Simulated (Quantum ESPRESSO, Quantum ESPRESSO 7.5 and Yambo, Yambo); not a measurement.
# RbCl (Pm-3m): a self-consistent loop beyond G0W0, cycle by cycle

How far does self-consistency move the gap of RbCl (Pm-3m)?

Method: LDA and many-body steps on it, plane waves, in Quantum ESPRESSO 7.5 and Yambo 5.3.0.

### Step 1. Starting point

Symmetry: Pm-3m, No. 221, cubic system. The conventional cell has a = 3.936 Å, b = 3.936 Å, c = 3.936 Å, α = 90.00°, β = 90.00°, γ = 90.00°. Nearest to Rb lie 8 Cl at 3.41 Å. Nearest to Cl lie 8 Rb at 3.41 Å. Farther neighbours and most contacts between anions are not listed.

The cell and positions are those that the Materials Project relaxed with its own functionals (PBE, PBE+U or r2SCAN), kept fixed. This is not the form that RbCl usually takes at ambient conditions.

### Step 2. Empty states on the mesh, 4×4×4 mesh, 97 bands

This step: Quantum ESPRESSO 7.5; DFT, LDA, plane waves, norm-conserving pseudopotentials.

The sums over transitions need many empty states on a uniform mesh; this step solves for them.

The input, pw.in:

```
&control
  calculation = 'nscf'
  prefix = 'x'
  outdir = 'o'
  pseudo_dir = 'pseudo'
/
&system
  ibrav = 0
  nat = 2
  ntyp = 2
  ecutwfc = 48.0
  nbnd = 97
  force_symmorphic = .true.
/
&electrons
  conv_thr = 1e-9
  electron_maxstep = 80
  diago_full_acc = .true.
  diago_thr_init = 5e-6
/
ATOMIC_SPECIES
  Rb 85.468 Rb.upf
  Cl 35.45 Cl.upf
CELL_PARAMETERS angstrom
  3.9359705100 0.0000000000 0.0000000000
  0.0000000000 3.9359705100 0.0000000000
  0.0000000000 0.0000000000 3.9359705100
ATOMIC_POSITIONS crystal
  Rb 0.0000000000 0.0000000000 0.0000000000
  Cl 0.5000000000 0.5000000000 0.5000000000
K_POINTS automatic
  4 4 4 0 0 0
```

Command:

```bash
OMP_NUM_THREADS=1 mpirun -n 4 pw.x -nk 4 -in pw.in > pw.out
```

The program printed:

```text
Program PWSCF v.7.5 starts

     This program is part of the open-source Quantum ESPRESSO suite
     for quantum simulation of materials; please cite
         "P. Giannozzi et al., J. Phys.:Condens. Matter 21 395502 (2009);
         "P. Giannozzi et al., J. Phys.:Condens. Matter 29 465901 (2017);
         "P. Giannozzi et al., J. Chem. Phys. 152 154105 (2020);
     in publications or presentations arising from this work. More details at

     Atomic positions and unit cell read from directory:
     o/x.save/

     Message from routine setup:
[...]
74.6730

          k = 0.0000 0.0000-0.5000 (  2360 PWs)   bands (ev):

[...]
64.8188  64.8527  66.2644  66.2644  66.4340  66.4340  67.7928  67.7928
    67.9518  67.9518  69.4002  69.4463  69.6140  70.7638  70.7700  71.4860
    71.8035

          k = 0.0000 0.2500 0.2500 (  2318 PWs)   bands (ev):

     [... further k-points ...]

     highest occupied, lowest unoccupied level (ev):     2.4037    6.9272

     XML data file, pseudopotentials, collected wavefunctions

=------------------------------------------------------------------------------=
   JOB DONE.
=------------------------------------------------------------------------------=
```

It took 6 s on 4 MPI ranks of Arm Neoverse V1, shared host; peak memory 0.3 GiB; 24 s of CPU time.

Numbers from this step:

```
gap                                                           : 4.524 eV
k of the valence top                                          : 0, -0.5, -0.5
k of the conduction bottom                                    : 0, 0, 0
least direct gap                                              : 4.620 eV
k points computed                                             : 10
lowest point of the top converged band, above the valence top : 68.8368 eV
```

On this mesh the gap is 4.524 eV.

The density comes from a self-consistent run that is not shown.

### Step 3. Conversion and set-up

This step: Yambo 5.3.0; conversion and set-up on LDA, plane waves, norm-conserving pseudopotentials.

The states are converted to the many-body program's format and the q mesh is built.

Command:

```bash
(cd o/x.save; p2y > p2y.log; mv SAVE ../..); yambo > setup.log
```

The program printed:

```text
 Yambo, version 5.3.0

 [02] CORE Variables Setup
 =========================

  [02.01] Unit cells
  ==================

  Cell kind             :  CUB
  Atoms in the cell     :  Rb  Cl
  number of Rb atoms    :  1
  number of Cl atoms    :  1

  List of atomic masses
  Mass of Rb    :  85.46800
  Mass of Cl    :  35.45000

  List of atomic coordinates    : [cc]
  Rb1       :  0.000000  0.000000  0.000000  order 1
  Cl1       :  3.718953  3.718953  3.718953  order 2

  Alat factors          :  7.437906  7.437906  7.437906 [a.u.]
  Direct lattice volume :  411.4832 [a.u.]
[...]
IBZ Q-points                                      :  10
 BZ  Q-points                                      :   64

 K/Q-points units:
 rlu = crystal or reduced units; cc = cartesian coordinates; iku = interal k-units

 Q [ 1]         [rlu]:  0.000000  0.000000  0.000000
 Q [ 2]         [rlu]:  0.000000  0.000000  0.250000
 Q [ 3]         [rlu]:  0.000000  0.000000 -0.500000
[...]
Q [ 8]         [rlu]:  0.250000  0.250000 -0.500000
 Q [ 9]         [rlu]:  0.250000 -0.500000 -0.500000
 Q [10]         [rlu]: -0.500000 -0.500000 -0.500000

  [03.01] X indexes
  =================

   [03.01.01] Sigma indexes
   ========================

 [06] Game Over & Game summary
```

Hardware: 1 MPI rank.

### Step 4. G0W0

Now the one-shot GW correction: screening in the RPA, then the self-energy of the levels asked for.

This step: G0W0 on LDA, plane waves, norm-conserving pseudopotentials.

The input, gw1.in:

```
HF_and_locXC
gw0
dyson
ppa
em1d
rim_cut
RandQpts= 1000000
RandGvec= 1 RL
EXXRLvcs= 48 Ry
VXCRLvcs= 192 Ry
Chimod= "HARTREE"
% BndsRnXp
 1 | 97 |
%
NGsBlkXp= 9 Ry
% LongDrXp
 1 | 1 | 1 |
%
% GbndRnge
 1 | 97 |
%
DysSolver= "n"
ExtendOut
PPAPntXp= 27.21138 eV
% QPkrange
 1 | 10 | 3 | 12 |
%
```

Command:

```bash
OMP_NUM_THREADS=1 mpirun -n 4 yambo -F gw1.in -J gw1 -C gw1 > gw1.log
```

The program printed:

```text
 Yambo, version 5.3.0

 [02] CORE Variables Setup
 =========================

  [... cell, symmetries and grids as in the set-up ...]

  [02.05] Energies & Occupations
  ==============================

  [X] === General ===
  [X] Electronic Temperature                        :  0.000000  0.000000 [eV K]
  [X] Bosonic    Temperature                        :  0.000000  0.000000 [eV K]
  [X] Finite Temperature mode                       : no
  [X] El. density                                   :  0.26240E+24 [cm-3]
  [X] Fermi Level                                   :  2.403664 [eV]

  [X] === Gaps and Widths ===
  [X] Conduction Band Min                           :  4.523523 [eV]
  [X] Valence Band Max                              :  0.000000 [eV]
  [X] Filled Bands                                  :   8
  [X] Empty Bands                                   :    9   97
  [X] Direct Gap                                    :  4.620108 [eV]
  [X] Direct Gap localized at k                     :  1
  [X] Indirect Gap                                  :  4.523523 [eV]
  [X] Indirect Gap between kpts                     :   6   1
  [X] Last valence band width                       :  1.274459 [eV]
  [X] 1st conduction band width                     :  4.785689 [eV]

 [03] Transferred momenta grid and indexing
 ==========================================

 IBZ Q-points                                      :  10
 BZ  Q-points                                      :   64

 K/Q-points units:
 rlu = crystal or reduced units; cc = cartesian coordinates; iku = interal k-units

 Q [ 1]         [rlu]:  0.000000  0.000000  0.000000
 Q [ 2]         [rlu]:  0.000000  0.000000  0.250000
 Q [ 3]         [rlu]:  0.000000  0.000000 -0.500000
 Q [ 4]         [rlu]:  0.000000  0.250000  0.250000
 Q [ 5]         [rlu]:  0.000000  0.250000 -0.500000
 Q [ 6]         [rlu]:  0.000000 -0.500000 -0.500000
 Q [ 7]         [rlu]:  0.250000  0.250000  0.250000
 Q [ 8]         [rlu]:  0.250000  0.250000 -0.500000
 Q [ 9]         [rlu]:  0.250000 -0.500000 -0.500000
 Q [10]         [rlu]: -0.500000 -0.500000 -0.500000

 [04] Coloumb potential Random Integration (RIM)
 ===============================================

  [04.01] RIM initialization
  ==========================

  * Diagonal components only detected *

  8 x (sBL volume)        :  0.075352 [a.u.]
  sBZ random points       :  1000000
  Points outside the sBZ  :   7992674
  RL volume               :  0.602820 [a.u.]
  Integrated volume       :  0.603372 [a.u.]

  [04.02] RIM integrals
  =====================

  Gamma point sphere radius             :  0.076615 [a.u.]
  Points outside the sphere             :   799758
  [Int_sBZ(q=0) 1/q^2]*(Vol_sBZ)^(-1/3) =:  7.677921
                                 should be <:  7.795600

  Summary of Coulomb integrals for non-metallic bands |Q|[au] RIM/Bare

  Q [1] 0.100000E-4 0.984904 * Q [2] 0.211188 1.050352
  Q [4] 0.298665 1.048056 * Q [7] 0.365788 1.034451
  Q [3] 0.422376 1.019613 * Q [5] 0.472231 1.017752
  Q [8] 0.517303 1.015471 * Q [6] 0.597330 1.012155
  Q [9] 0.633564 1.010963 * Q [10] 0.731577 1.008585

 [05] Dipoles
 ============

  [05.01] Setup: observables and procedures
  =========================================

 [06] Dynamic Dielectric Matrix (PPA)
 ====================================

 [WR./gw1//ndb.pp]---------------------------------------------------------------
  Brillouin Zone Q/K grids (IBZ/BZ)                :   10   64   10   64
  RL vectors                                       :  3071 [WF]
  Coulomb cutoff potential                         : none
  Electronic Temperature                           :  0.000000 [K]
  Bosonic    Temperature                           :  0.000000 [K]
  PPA    diel. fun.  energies                      : Slater exchange(X)+Perdew & Wang(C)
  wavefunctions                                    : Slater exchange(X)+Perdew & Wang(C)
  Global Gauge                                     : length
  X matrix size                                    :  203
  X band range                                     :    1   97
  X e/h energy range                               : -1.000000 -1.000000 [eV]
  X Time ordering                                  : R
  X Hxc Kernel                                     : HARTREE
  X Drude frequency                                :  0.000000  0.000000
  X poles                                          :  100.0000 [o/o]
  RL vectors in the sum                            :  3071
  [r,Vnl] included                                 : yes
  Field direction                                  :  0.577350E-5  0.577350E-5  0.577350E-5
  BZ energy Double Grid                            : no
  BZ energy DbGd points                            : 0
  BZ Q point size factor                           : -1.000000
  X Optical Averaged directions                    : none

 [07] Local Exchange-Correlation + Non-Local Fock
 ================================================

 [VXC] Plane waves :  18613
 [EXS] Plane waves :  2373

 QP @ state[ 1 ] K range:   1  10
 QP @ state[ 1 ] b range:   3  12

 [xc] Functional : Slater exchange(X)+Perdew & Wang(C)
 [xc] LIBXC used to calculate xc functional
  PP Number of Atomic Species                      :  2
  NLCC RL compoments                               :  18613
  PP Number of Atomic Species                      :  2
  NLCC RL compoments                               :  18613

 [xc] E_xc :  -6.572654 [Ha]
      E_xc :  -13.14531 [Ry]

  Local XC kind (lXC) : Slater exchange(X)+Perdew & Wang(C)
  Non-Local XC kind (nlXC) : Hartree-Fock

  Corrections @ K [1] :  [eV]
 <3|nlXC|3> = -20.85192  0.50329E-17 <3|lXC|3> = -15.14122 -0.28326E-15
 <4|nlXC|4> = -20.85188  0.89897E-18 <4|lXC|4> = -15.14122  0.94410E-16
 <5|nlXC|5> = -20.85193 -0.29536E-17 <5|lXC|5> = -15.14122  0.94265E-16
 <6|nlXC|6> = -18.47490  0.49251E-17 <6|lXC|6> = -14.04641 -0.47205E-16
 <7|nlXC|7> = -18.47492 -0.41982E-17 <7|lXC|7> = -14.04641 -0.18881E-15
 <8|nlXC|8> = -18.47494  0.40524E-17 <8|lXC|8> = -14.04641  0.60777E-20
[...]
Corrections @ K [2] :  [eV]
[...]
Corrections @ K [3] :  [eV]
[...]
Corrections @ K [4] :  [eV]
[...]
Corrections @ K [5] :  [eV]
[...]
[... 4 further k-points ...]
  Corrections @ K [10] :  [eV]
[...]
<10|nlXC|10> = -4.039656 -0.50004E-18 <10|lXC|10> = -9.052995 -0.27272E-16
 <11|nlXC|11> = -4.039698  0.13682E-17 <11|lXC|11> = -9.052995  0.11691E-15
 <12|nlXC|12> = -5.625691 -0.18116E-17 <12|lXC|12> = -11.07861 -0.59008E-16

  [07.01] Hartree-Fock occupations report
  =======================================

  [Hartree-Fock] === General ===
  [Hartree-Fock] Electronic Temperature             :  0.000000  0.000000 [eV K]
  [Hartree-Fock] Bosonic    Temperature             :  0.000000  0.000000 [eV K]
  [Hartree-Fock] Finite Temperature mode            : no
  [Hartree-Fock] El. density                        :  0.26240E+24 [cm-3]
  [Hartree-Fock] Fermi Level                        :  2.403664 [eV]

  [Hartree-Fock] === Gaps and Widths ===
  [Hartree-Fock] Conduction Band Min                :  9.064020 [eV]
  [Hartree-Fock] Valence Band Max                   : -4.429174 [eV]
  [Hartree-Fock] Filled Bands                       :   8
  [Hartree-Fock] Empty Bands                        :    9   97
  [Hartree-Fock] Direct Gap                         :  13.58914 [eV]
  [Hartree-Fock] Direct Gap localized at k          :  1
  [Hartree-Fock] Indirect Gap                       :  13.49319 [eV]
  [Hartree-Fock] Indirect Gap between kpts          :   6   1
  [Hartree-Fock] Last valence band width            :  1.478825 [eV]
  [Hartree-Fock] 1st conduction band width          :  5.258449 [eV]

 [08] Dyson equation: Newton solver
 ==================================

  [08.01] G0W0 (W PPA)
  ====================

  [  GW  ] Bands range     :    1   97
  [GW/PPA] G damping       :  0.100000 [eV]

  QP @ state[ 1 ] K range:   1  10
  QP @ state[ 1 ] b range:   3  12

   Sc/G bands                                       :    1   97
   Sc/G damping                                     :  0.100000 ev
   Sc bands terminator                              : no
   Sx RL components                                 :  2373

   QP @ state[ 1 ] K range                          :   1  10
   QP @ state[ 1 ] b range                          :   3  12
   GF energies kind                                 : Slater exchange(X)+Perdew & Wang(C)
   GF WF`s kind                                     : Slater exchange(X)+Perdew & Wang(C)
   Xs energies kind                                 : Slater exchange(X)+Perdew & Wang(C)
   Xs WF`s kind                                     : Slater exchange(X)+Perdew & Wang(C)

 [11] Game Over & Game summary
```

This step gave:

* G0W0 gap on the mesh: 7.541 eV
* starting gap on the mesh: 4.524 eV
* k of the valence top: 0, -0.5, -0.5
* k of the conduction bottom: 0, 0, 0
* least direct G0W0 gap on the computed points: 7.638 eV
* Z at the valence top: 0.8079
* Z at the conduction bottom: 0.8666

The gap on the mesh goes from 4.52 eV to 7.54 eV, a correction of +3.02 eV.

### Step 5. evGW0, cycle 1

This step: evGW0 on LDA, plane waves, norm-conserving pseudopotentials.

gw2.in, as its differences from gw1.in of step 4:

```diff
@@ -27 +27,2 @@
 %
+GfnQPdb= "E < ./gw1/ndb.QP"
```

Command:

```bash
OMP_NUM_THREADS=1 mpirun -n 4 yambo -F gw2.in -J gw2,gw1_W -C gw2 > gw2.log
```

The program printed:

```text
 Yambo, version 5.3.0

 [02] CORE Variables Setup
 =========================

  [... cell, symmetries and grids as in the set-up ...]

  [02.05] Energies & Occupations
  ==============================

  [X] === General ===
  [X] Electronic Temperature                        :  0.000000  0.000000 [eV K]
  [X] Bosonic    Temperature                        :  0.000000  0.000000 [eV K]
  [X] Finite Temperature mode                       : no
  [X] El. density                                   :  0.26240E+24 [cm-3]
  [X] Fermi Level                                   :  2.403664 [eV]

  [X] === Gaps and Widths ===
  [X] Conduction Band Min                           :  4.523523 [eV]
  [X] Valence Band Max                              :  0.000000 [eV]
  [X] Filled Bands                                  :   8
  [X] Empty Bands                                   :    9   97
  [X] Direct Gap                                    :  4.620108 [eV]
  [X] Direct Gap localized at k                     :  1
  [X] Indirect Gap                                  :  4.523523 [eV]
  [X] Indirect Gap between kpts                     :   6   1
  [X] Last valence band width                       :  1.274459 [eV]
  [X] 1st conduction band width                     :  4.785689 [eV]

 [03] Transferred momenta grid and indexing
 ==========================================

 IBZ Q-points                                      :  10
 BZ  Q-points                                      :   64

 K/Q-points units:
 rlu = crystal or reduced units; cc = cartesian coordinates; iku = interal k-units

 Q [ 1]         [rlu]:  0.000000  0.000000  0.000000
 Q [ 2]         [rlu]:  0.000000  0.000000  0.250000
 Q [ 3]         [rlu]:  0.000000  0.000000 -0.500000
[...]
[G+QP] Empty Bands                                :    9   97
  [G+QP] Direct Gap                                 :  7.638329 [eV]
  [G+QP] Direct Gap localized at k                  :  1
  [G+QP] Indirect Gap                               :  7.541233 [eV]
  [G+QP] Indirect Gap between kpts                  :   6   1
  [G+QP] Last valence band width                    :  1.360159 [eV]
  [G+QP] 1st conduction band width                  :  5.100474 [eV]

  [coarse-grid] Minimum Bare Gap        [ev]:  4.523523
  [coarse-grid] Minimum Gap Correction  [ev]:  3.017710

  Eqp @ K [ 1]
  -26.81701 -13.48670  -9.16882  -9.16893  -9.16890  -0.09740  -0.09715  -0.09710
    7.54123   9.16590   9.16607  14.82305  14.51328  14.51328  17.67578  17.67578
  Eqp @ K [ 2]
  -26.79663 -13.49977  -9.28828  -9.11211  -9.11377  -0.97899  -0.15353  -0.15370
[...]
Eqp @ K [ 3]
[...]
Eqp @ K [ 8]
[...]
Eqp @ K [ 9]
[...]
10.46437  11.42288  12.17334  12.17334  14.35826  14.35826  17.16445  17.24950
   12.64171  12.64294  12.63697  13.12294  13.07346  13.07346  17.37010  17.37010

 [07] Dipoles
 ============

  [07.01] Setup: observables and procedures
  =========================================

 [08] Dynamic Dielectric Matrix (PPA)
 ====================================

   Sc/G bands                                       :    1   97
   Sc/G damping                                     :  0.100000 ev
   Sc bands terminator                              : no
   Sx RL components                                 :  2373

   QP @ state[ 1 ] K range                          :   1  10
   QP @ state[ 1 ] b range                          :   3  12
   GF energies kind                                 : Slater exchange(X)+Perdew & Wang(C)+ E < ./gw1/ndb.QP + @E Fit
   GF WF`s kind                                     : Slater exchange(X)+Perdew & Wang(C)
   Xs energies kind                                 : Slater exchange(X)+Perdew & Wang(C)
   Xs WF`s kind                                     : Slater exchange(X)+Perdew & Wang(C)

 [13] Game Over & Game summary
```

Numbers from this step:

```
quasiparticle gap on the mesh                         : 7.813 eV
gap of the density functional on the mesh             : 4.524 eV
k of the valence top                                  : 0, -0.5, -0.5
k of the conduction bottom                            : 0, 0, 0
least direct quasiparticle gap on the computed points : 7.913 eV
Z at the valence top                                  : 0.8142
Z at the conduction bottom                            : 0.8902
```

Against G0W0 in Yambo (4×4×4 mesh, 97 bands, screening to 122.5 eV, Godby-Needs plasmon pole), the gap moves by +0.272 eV.

The program's own table gives 8.145 eV, which is too large where the input levels are shifted: this version takes Σc at the unshifted level E₀, yet steps from the shifted one. The value above is the Newton step from E₀, E₀ + Z(Σc + Σx − Vxc), rebuilt from the printed columns.

(Part 1 of 2 ends here.)

[Paths, hosts, dates, memory and timing lines, banners, echoed tables and standing remarks are left out of the program output.]

[Logs are printed without paths, hosts, clocks, repeated set-up lines and the standing remarks that a program may print on its own settings, such as how far it seeks lower states.]

[Runs of the session that timed out or met a known fault of the program may be left out.]

[Hosts, paths, dates, database ids (printed as entryN), source tags and the programs' standing remarks are cut or masked in the printed files.]
